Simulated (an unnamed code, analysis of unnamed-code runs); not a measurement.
# Al3GaN4 (Pm), nudged elastic band: V_N hop (3.1 Å) (q = +3)

Wanted: path and barrier of a jump of N in Al3GaN4 (Pm) at charge +3. The case: V_N hop (3.1 Å), in a cell of 96 host atoms with 1 N taken out.

Method: plane-wave PAW DFT, PBEsol; nudged elastic band between two relaxed defect structures at fixed charge in a uniform background, in the unnamed code.

## Step 1: The starting structure

The cell holds 95 atoms: 36 Al, 12 Ga and 47 N. Its edges and angles: a = 10.087 Å, b = 9.390 Å, c = 10.836 Å, α = 90.0°, β = 90.0°, γ = 90.0°. It derives from Al3GaN4 (space group Pm). Nearest the centre at fractional (0.437, 0.500, 0.502): Al66 at 1.12 Å, N23 at 1.54 Å, Al25 at 2.08 Å, Al75 at 2.45 Å, Al90 at 2.45 Å, N32 at 2.67 Å, N48 at 2.67 Å, N84 at 2.69 Å. The cell carries charge +3.

The cell's shortest repeat is 9.4 Å.

## Step 2: Relaxation of the start point, charge +3

A barrier is counted from a minimum, so both ends are relaxed first. Small random displacements break the symmetry of the ideal sites, so that the defect can distort if it gains by it. The charge of +3 is set by the electron count, and a uniform background keeps the cell neutral.

qp3.start/input.yaml

```yaml
crystal:
  lattice:
    - [10.08692303, 0.0, 0.00025291]
    - [0.0, 9.39015873, 0.0]
    - [-0.00644803, 0.0, 10.83602103]
  atoms:
    - { symbol: Al, position: [0.25011431, 0.16666667, 0.08366544] }
    - { symbol: Al, position: [0.00045971, 0.16666667, 0.41740264] }
    - { symbol: Al, position: [0.00054365, 0.0, 0.16584605] }
    - { symbol: Ga, position: [0.24970977, 0.0, 0.33310103] }
    - { symbol: "N", position: [0.05558724, 0.0, 0.33316332] }
    - { symbol: "N", position: [0.06122767, 0.16666667, 0.08357752] }
    - { symbol: "N", position: [0.31256197, 0.16666667, 0.4200968] }
    - { symbol: "N", position: [0.31159519, 0.0, 0.16314769] }
    - { symbol: Al, position: [0.25011431, 0.16666667, 0.58366544] }
    - { symbol: Al, position: [0.00045971, 0.16666667, 0.91740264] }
    - { symbol: Al, position: [0.00054365, 0.0, 0.66584605] }
    - { symbol: Ga, position: [0.24970977, 0.0, 0.83310103] }
    - { symbol: "N", position: [0.05558724, 0.0, 0.83316332] }
    - { symbol: "N", position: [0.06122767, 0.16666667, 0.58357752] }
    - { symbol: "N", position: [0.31256197, 0.16666667, 0.9200968] }
    - { symbol: "N", position: [0.31159519, 0.0, 0.66314769] }
    - { symbol: Al, position: [0.25011431, 0.5, 0.08366544] }
    - { symbol: Al, position: [0.00045971, 0.5, 0.41740264] }
    - { symbol: Al, position: [0.00054365, 0.33333333, 0.16584605] }
    - { symbol: Ga, position: [0.24970977, 0.33333333, 0.33310103] }
    - { symbol: "N", position: [0.05558724, 0.33333333, 0.33316332] }
    - { symbol: "N", position: [0.06122767, 0.5, 0.08357752] }
    - { symbol: "N", position: [0.31256197, 0.5, 0.4200968] }
    - { symbol: "N", position: [0.31159519, 0.33333333, 0.16314769] }
    - { symbol: Al, position: [0.25011431, 0.5, 0.58366544] }
    - { symbol: Al, position: [0.00045971, 0.5, 0.91740264] }
    - { symbol: Al, position: [0.00054365, 0.33333333, 0.66584605] }
    - { symbol: Ga, position: [0.24970977, 0.33333333, 0.83310103] }
    - { symbol: "N", position: [0.05558724, 0.33333333, 0.83316332] }
    - { symbol: "N", position: [0.06122767, 0.5, 0.58357752] }
    - { symbol: "N", position: [0.31256197, 0.5, 0.9200968] }
    - { symbol: "N", position: [0.31159519, 0.33333333, 0.66314769] }
    - { symbol: Al, position: [0.25011431, 0.83333333, 0.08366544] }
    - { symbol: Al, position: [0.00045971, 0.83333333, 0.41740264] }
    - { symbol: Al, position: [0.00054365, 0.66666667, 0.16584605] }
    - { symbol: Ga, position: [0.24970977, 0.66666667, 0.33310103] }
    - { symbol: "N", position: [0.05558724, 0.66666667, 0.33316332] }
    - { symbol: "N", position: [0.06122767, 0.83333333, 0.08357752] }
    - { symbol: "N", position: [0.31256197, 0.83333333, 0.4200968] }
    - { symbol: "N", position: [0.31159519, 0.66666667, 0.16314769] }
    - { symbol: Al, position: [0.25011431, 0.83333333, 0.58366544] }
    - { symbol: Al, position: [0.00045971, 0.83333333, 0.91740264] }
    - { symbol: Al, position: [0.00054365, 0.66666667, 0.66584605] }
    - { symbol: Ga, position: [0.24970977, 0.66666667, 0.83310103] }
    - { symbol: "N", position: [0.05558724, 0.66666667, 0.83316332] }
    - { symbol: "N", position: [0.06122767, 0.83333333, 0.58357752] }
    - { symbol: "N", position: [0.31256197, 0.83333333, 0.9200968] }
    - { symbol: "N", position: [0.31159519, 0.66666667, 0.66314769] }
    - { symbol: Al, position: [0.75011431, 0.16666667, 0.08366544] }
    - { symbol: Al, position: [0.50045971, 0.16666667, 0.41740264] }
    - { symbol: Al, position: [0.50054365, 0.0, 0.16584605] }
    - { symbol: Ga, position: [0.74970977, 0.0, 0.33310103] }
    - { symbol: "N", position: [0.55558724, 0.0, 0.33316332] }
    - { symbol: "N", position: [0.56122767, 0.16666667, 0.08357752] }
    - { symbol: "N", position: [0.81256197, 0.16666667, 0.4200968] }
    - { symbol: "N", position: [0.81159519, 0.0, 0.16314769] }
    - { symbol: Al, position: [0.75011431, 0.16666667, 0.58366544] }
    - { symbol: Al, position: [0.50045971, 0.16666667, 0.91740264] }
    - { symbol: Al, position: [0.50054365, 0.0, 0.66584605] }
    - { symbol: Ga, position: [0.74970977, 0.0, 0.83310103] }
    - { symbol: "N", position: [0.55558724, 0.0, 0.83316332] }
    - { symbol: "N", position: [0.56122767, 0.16666667, 0.58357752] }
    - { symbol: "N", position: [0.81256197, 0.16666667, 0.9200968] }
    - { symbol: "N", position: [0.81159519, 0.0, 0.66314769] }
    - { symbol: Al, position: [0.75011431, 0.5, 0.08366544] }
    - { symbol: Al, position: [0.50045971, 0.5, 0.41740264] }
    - { symbol: Al, position: [0.50054365, 0.33333333, 0.16584605] }
    - { symbol: Ga, position: [0.74970977, 0.33333333, 0.33310103] }
    - { symbol: "N", position: [0.55558724, 0.33333333, 0.33316332] }
    - { symbol: "N", position: [0.56122767, 0.5, 0.08357752] }
    - { symbol: "N", position: [0.81256197, 0.5, 0.4200968] }
    - { symbol: "N", position: [0.81159519, 0.33333333, 0.16314769] }
    - { symbol: Al, position: [0.75011431, 0.5, 0.58366544] }
    - { symbol: Al, position: [0.50045971, 0.5, 0.91740264] }
    - { symbol: Al, position: [0.50054365, 0.33333333, 0.66584605] }
    - { symbol: Ga, position: [0.74970977, 0.33333333, 0.83310103] }
    - { symbol: "N", position: [0.55558724, 0.33333333, 0.83316332] }
    - { symbol: "N", position: [0.81256197, 0.5, 0.9200968] }
    - { symbol: "N", position: [0.81159519, 0.33333333, 0.66314769] }
    - { symbol: Al, position: [0.75011431, 0.83333333, 0.08366544] }
    - { symbol: Al, position: [0.50045971, 0.83333333, 0.41740264] }
    - { symbol: Al, position: [0.50054365, 0.66666667, 0.16584605] }
    - { symbol: Ga, position: [0.74970977, 0.66666667, 0.33310103] }
    - { symbol: "N", position: [0.55558724, 0.66666667, 0.33316332] }
    - { symbol: "N", position: [0.56122767, 0.83333333, 0.08357752] }
    - { symbol: "N", position: [0.81256197, 0.83333333, 0.4200968] }
    - { symbol: "N", position: [0.81159519, 0.66666667, 0.16314769] }
    - { symbol: Al, position: [0.75011431, 0.83333333, 0.58366544] }
    - { symbol: Al, position: [0.50045971, 0.83333333, 0.91740264] }
    - { symbol: Al, position: [0.50054365, 0.66666667, 0.66584605] }
    - { symbol: Ga, position: [0.74970977, 0.66666667, 0.83310103] }
    - { symbol: "N", position: [0.55558724, 0.66666667, 0.83316332] }
    - { symbol: "N", position: [0.56122767, 0.83333333, 0.58357752] }
    - { symbol: "N", position: [0.81256197, 0.83333333, 0.9200968] }
    - { symbol: "N", position: [0.81159519, 0.66666667, 0.66314769] }
total_charge: 3
basis:
  ecutwfc: 420
  xc_grid: 2
hamiltonian:
  xc: pbesol
kpoints:
  mp_grid: { grid: [1, 1, 1], shift: [0.25, 0.25, 0.25] }
scf:
  occupations: { method: fixed }
  max_iter: 150
output:
  forces: true
relax:
  f_tol: 0.02
  max_steps: 70
  random_displacement: { amplitude: 0.03, seed: 4648 }
```

Command:

```sh
$ dft run input.yaml --threads 32 --pin off --max-ram 84787MiB --backend cuda --events-out ev --progress --plain --runs-dir out --max-vram 78GiB
```

Numbers of over 12 decimals in the logs are rounded to 6 here.

The program printed:

```text
[... repeated set-up lines and file paths are left out, and long positions are rounded to six places ...]
The last accepted step is kept in <dir> (removed where the run ends without a failure and the disk answers)
Engine: dft, aarch64-unknown-linux-gnu
Pseudopotentials: kind: paw
Pseudopotential: Al, paw, valence charge 3, recommended cutoff 420 eV (normal), Al.paw
Pseudopotential: Ga, paw, valence charge 13, recommended cutoff 420 eV (normal), Ga.paw
Pseudopotential: N, paw, valence charge 5, recommended cutoff 420 eV (normal), N.paw
Functional definition: PBEsol
  exchange = pbesol_x
  correlation = pbesol_c
[...]
Crystal: 95 atoms, lattice volume = 1026.364 Å³
Basis set: ecut = 420 eV, 20007 PW (Γ), exchange–correlation on 144×128×150 points (8 copies of the dense FFT grid, shifted against one another)
Bands: 343, of which v1, the nominal top of the filled ones, is band 248 counted from 1 (247 counted from 0)
Symmetry: 1 space group operations
k-points: 1
Non-local potential: Al, projectors of the file, l = 0: 2, l = 1: 2, l = 2: 1
Non-local potential: Ga, projectors of the file, l = 0: 2, l = 1: 2, l = 2: 3, l = 3: 1
Non-local potential: N, projectors of the file, l = 0: 2, l = 1: 2, l = 2: 1
PAW form: soft (Blöchl's): semilocal exchange-correlation on the pseudo side does not see the compensation charge
PAW frozen core: Al, regenerated for the run's functional, and the local potential with it (the file was generated under x = pbe(κ = 0.804, μ = 0.219515), c = pbe(β = 0.066725))
PAW frozen core: Ga, regenerated for the run's functional, and the local potential with it (the file was generated under x = pbe(κ = 0.804, μ = 0.219515), c = pbe(β = 0.066725))
PAW frozen core: N, regenerated for the run's functional, and the local potential with it (the file was generated under x = pbe(κ = 0.804, μ = 0.219515), c = pbe(β = 0.066725))
PAW one-centre angular grid: Al, 110 points (default); XC on 64 Gauss nodes
PAW one-centre angular grid: Ga, 590 points (default); XC on 64 Gauss nodes
PAW one-centre angular grid: N, 110 points (default); XC on 64 Gauss nodes
Initial density: superposition of atomic densities (neutral atoms scaled as one to the charged cell's electrons: chi_scale 0, normalization atom), corrected by the library's trained network
Initial wavefunctions: pseudopotential atomic-orbital guess
[...]
Functional: x = pbesol(κ = 0.804, μ = 0.123457), c = pbesol(β = 0.046)
SCF iter   1: F=—  HF=-81731.032586 eV  |F-HF|=—  |Δ(HF+E_count)|=         —  Δρ=1.76e-2  dr2=1.16e1  ethr=1.77e-3  ⟨swp⟩=5.0  Hψ=1066  notcnv=0  defer=91
preconditioner: auto → Resta (q_TF=auto, 2.417 Å⁻¹)  ε∞=4.0  [insulator: Δε(μ)=0.534 eV  Ē_g=14.843 eV  n_scr=252 (ndim 8)  ℏωp=25.8 eV  f_vac=0.000  ε∞_Penn≈4.0]
SCF iter   2: F=—  HF=-81729.263667 eV  |F-HF|=—  |Δ(HF+E_count)|=    1.77e0  Δρ=9.12e-3  dr2=2.75e0  ethr=1.77e-3  ⟨swp⟩=4.0  Hψ=577  notcnv=0  defer=91
[...]
SCF iter  12: F=—  HF=-81728.713566 eV  |F-HF|=—  |Δ(HF+E_count)|=   3.31e-4  Δρ=6.86e-4  dr2=3.42e-3  ethr=1.35e-6  ⟨swp⟩=1.0  Hψ=252  notcnv=0  defer=71
automatic band count: iteration 12 solves 323 bands in place of 343: the levels show a gap, and the empty bands left out lie too high to hold charge; the band table lists the bands solved (type scf.n_extra_bands for more)
[...]
SCF 1 converged in 18 iterations: F = -81728.713370 eV  dr2 = 4.95e-6
  greatest PAW one-centre occupation: 0.996 electrons in one spin orbital (limit 2), on the Ga atom at site 3 (counted from 0), in its partial waves of l = 2
relax step   1: F+E_penalty+E_count = -81728.71336992 eV  Δ(F+E_penalty+E_count) = +0.000e0 eV  max|allowed force component| = 1.238e0 eV/Å  Δτ_max = 0.0000 Å  (18 SCF iters, dr2 threshold 1.00e-5 eV, accepted)
[...]
automatic band count: iteration 1 solves 323 bands in place of 343: the levels show a gap, and the empty bands left out lie too high to hold charge; the band table lists the bands solved (type scf.n_extra_bands for more)
[...]
SCF 2 converged in 11 iterations: F = -81729.670118 eV  dr2 = 7.23e-5
[...]
SCF 3 converged in 7 iterations: F = -81731.043164 eV  dr2 = 2.08e-5
[...]
SCF 4 converged in 6 iterations: F = -81731.432864 eV  dr2 = 4.99e-6
[...]
SCF 5 converged in 5 iterations: F = -81731.534055 eV  dr2 = 1.86e-5
[...]
SCF 6 converged in 5 iterations: F = -81731.549866 eV  dr2 = 6.99e-6
[...]
SCF 7 converged in 5 iterations: F = -81731.559543 eV  dr2 = 5.14e-6
[...]
SCF 8 converged in 6 iterations: F = -81731.560414 eV  dr2 = 2.52e-8
[...]
SCF converged after 6 iterations
[...]
- { symbol: N, position: [0.311985, 0.833730, 0.419864] }
    - { symbol: N, position: [0.312473, 0.666726, 0.163366] }
    - { symbol: Al, position: [0.246822, 0.836692, 0.580986] }
    - { symbol: Al, position: [-9.094672082287899e-5, 0.834990, 0.918756] }
    - { symbol: Al, position: [0.004444, 0.674201, 0.669862] }
    - { symbol: Ga, position: [0.246389, 0.666299, 0.838338] }
    - { symbol: N, position: [0.055126, 0.667150, 0.835166] }
    - { symbol: N, position: [0.060443, 0.835079, 0.582830] }
    - { symbol: N, position: [0.313588, 0.833550, 0.919485] }
    - { symbol: N, position: [0.306904, 0.665819, 0.662929] }
    - { symbol: Al, position: [0.751674, 0.165674, 0.084041] }
    - { symbol: Al, position: [0.498445, 0.165853, 0.415710] }
    - { symbol: Al, position: [0.500371, 2.7447510732086255e-5, 0.167314] }
    - { symbol: Ga, position: [0.749734, -1.3597836192127287e-5, 0.332438] }
    - { symbol: N, position: [0.555618, 2.0247257080622453e-5, 0.334267] }
    - { symbol: N, position: [0.562650, 0.164821, 0.084071] }
    - { symbol: N, position: [0.811108, 0.167198, 0.420028] }
    - { symbol: N, position: [0.812144, -1.8822333735026868e-5, 0.163769] }
    - { symbol: Al, position: [0.751364, 0.166475, 0.582873] }
    - { symbol: Al, position: [0.500804, 0.163084, 0.921322] }
    - { symbol: Al, position: [0.501245, 9.670256781262929e-6, 0.665230] }
    - { symbol: Ga, position: [0.750578, 6.856935342748302e-6, 0.833222] }
    - { symbol: N, position: [0.555566, 6.624851604820027e-5, 0.831642] }
    - { symbol: N, position: [0.561135, 0.167795, 0.582456] }
    - { symbol: N, position: [0.812097, 0.166369, 0.919945] }
    - { symbol: N, position: [0.809793, 1.538282619479955e-5, 0.662668] }
    - { symbol: Al, position: [0.750342, 0.499975, 0.083991] }
    - { symbol: Al, position: [0.483508, 0.500071, 0.379346] }
    - { symbol: Al, position: [0.500786, 0.330442, 0.161098] }
    - { symbol: Ga, position: [0.751025, 0.332037, 0.331560] }
    - { symbol: N, position: [0.556013, 0.331907, 0.331850] }
    - { symbol: N, position: [0.560851, 0.500015, 0.083805] }
    - { symbol: N, position: [0.813186, 0.500043, 0.416405] }
    - { symbol: N, position: [0.811060, 0.333270, 0.162768] }
    - { symbol: Al, position: [0.812625, 0.499964, 0.583802] }
    - { symbol: Al, position: [0.498840, 0.500038, 0.919031] }
    - { symbol: Al, position: [0.483951, 0.298457, 0.684203] }
    - { symbol: Ga, position: [0.751211, 0.332987, 0.834960] }
    - { symbol: N, position: [0.556055, 0.333505, 0.834715] }
    - { symbol: N, position: [0.811304, 0.500039, 0.919834] }
    - { symbol: N, position: [0.812878, 0.330485, 0.665239] }
    - { symbol: Al, position: [0.751668, 0.834276, 0.084031] }
    - { symbol: Al, position: [0.498472, 0.834221, 0.415729] }
    - { symbol: Al, position: [0.500789, 0.669609, 0.161094] }
    - { symbol: Ga, position: [0.751009, 0.667954, 0.331565] }
    - { symbol: N, position: [0.556013, 0.668213, 0.331801] }
    - { symbol: N, position: [0.562642, 0.835212, 0.084054] }
    - { symbol: N, position: [0.811134, 0.832897, 0.420018] }
    - { symbol: N, position: [0.811051, 0.666705, 0.162758] }
    - { symbol: Al, position: [0.751408, 0.833479, 0.582867] }
    - { symbol: Al, position: [0.500774, 0.837051, 0.921295] }
    - { symbol: Al, position: [0.483941, 0.701517, 0.684159] }
    - { symbol: Ga, position: [0.751218, 0.667001, 0.834969] }
    - { symbol: N, position: [0.556067, 0.666572, 0.834697] }
    - { symbol: N, position: [0.561201, 0.832185, 0.582497] }
    - { symbol: N, position: [0.812077, 0.833734, 0.919932] }
    - { symbol: N, position: [0.812846, 0.669461, 0.665227] }
```

It took 6.6 s on 1 × NVIDIA GB200 with 32 threads of Arm Neoverse V2, shared host; peak memory 1.5 GiB.

Step by step:

| step | energy less that of the first step (eV) | largest force component (eV/Å) |
| --- | --- | --- |
| 1 | 0.0000 | 1.2377 |
| 2 | -0.9567 | 1.2365 |
| 3 | -2.3298 | 1.1545 |
| 4 | -2.7195 | 0.4538 |
| 5 | -2.8207 | 0.2227 |
| 6 | -2.8365 | 0.1663 |
| 7 | -2.8462 | 0.0466 |
| 8 | -2.8470 | 0.0089 |

The atoms that moved most (Å, from the sites as typed, ahead of the random displacement, the mean shift of all atoms taken out):

```
atom      dx      dy      dz  length
Al73   0.634   0.000   0.002   0.634
Al66  -0.167   0.001  -0.411   0.444
Al75  -0.164  -0.328   0.200   0.417
Al90  -0.164   0.327   0.199   0.417
 N30  -0.119   0.000  -0.001   0.119
Al18   0.036   0.000  -0.088   0.095
Al27   0.043  -0.071   0.045   0.094
Al43   0.043   0.071   0.044   0.094
```

Neighbours of N23 at the end:

```csv
atom,distance (Å)
Al66,1.826
Al25,1.876
Ga36,1.982
Ga20,1.983
N48,3.049
N32,3.050
Al18,3.073
N69,3.111
N84,3.111
N39,3.133
N7,3.134
N30,3.151
N37,3.154
N21,3.154
```

Numbers from this step:

```
free energy                                                                                       : -81731.5604 eV
r.m.s. move of the farther half of the atoms                                                      : 0.02293 Å
largest move from the ideal geometry of this structure, a common shift of the far atoms taken out : 0.6294 Å
```

The relaxation gained 2.847 eV and ended with a largest force component of 0.0089 eV/Å.

[end of part 1 of 5]

[Logs are printed without paths, hosts, clocks, repeated set-up lines and the standing remarks that a program may print on its own settings, such as how far it seeks lower states.]

[Hosts, paths, dates, database ids (printed as entryN), source tags and the programs' standing remarks are cut or masked in the printed files.]
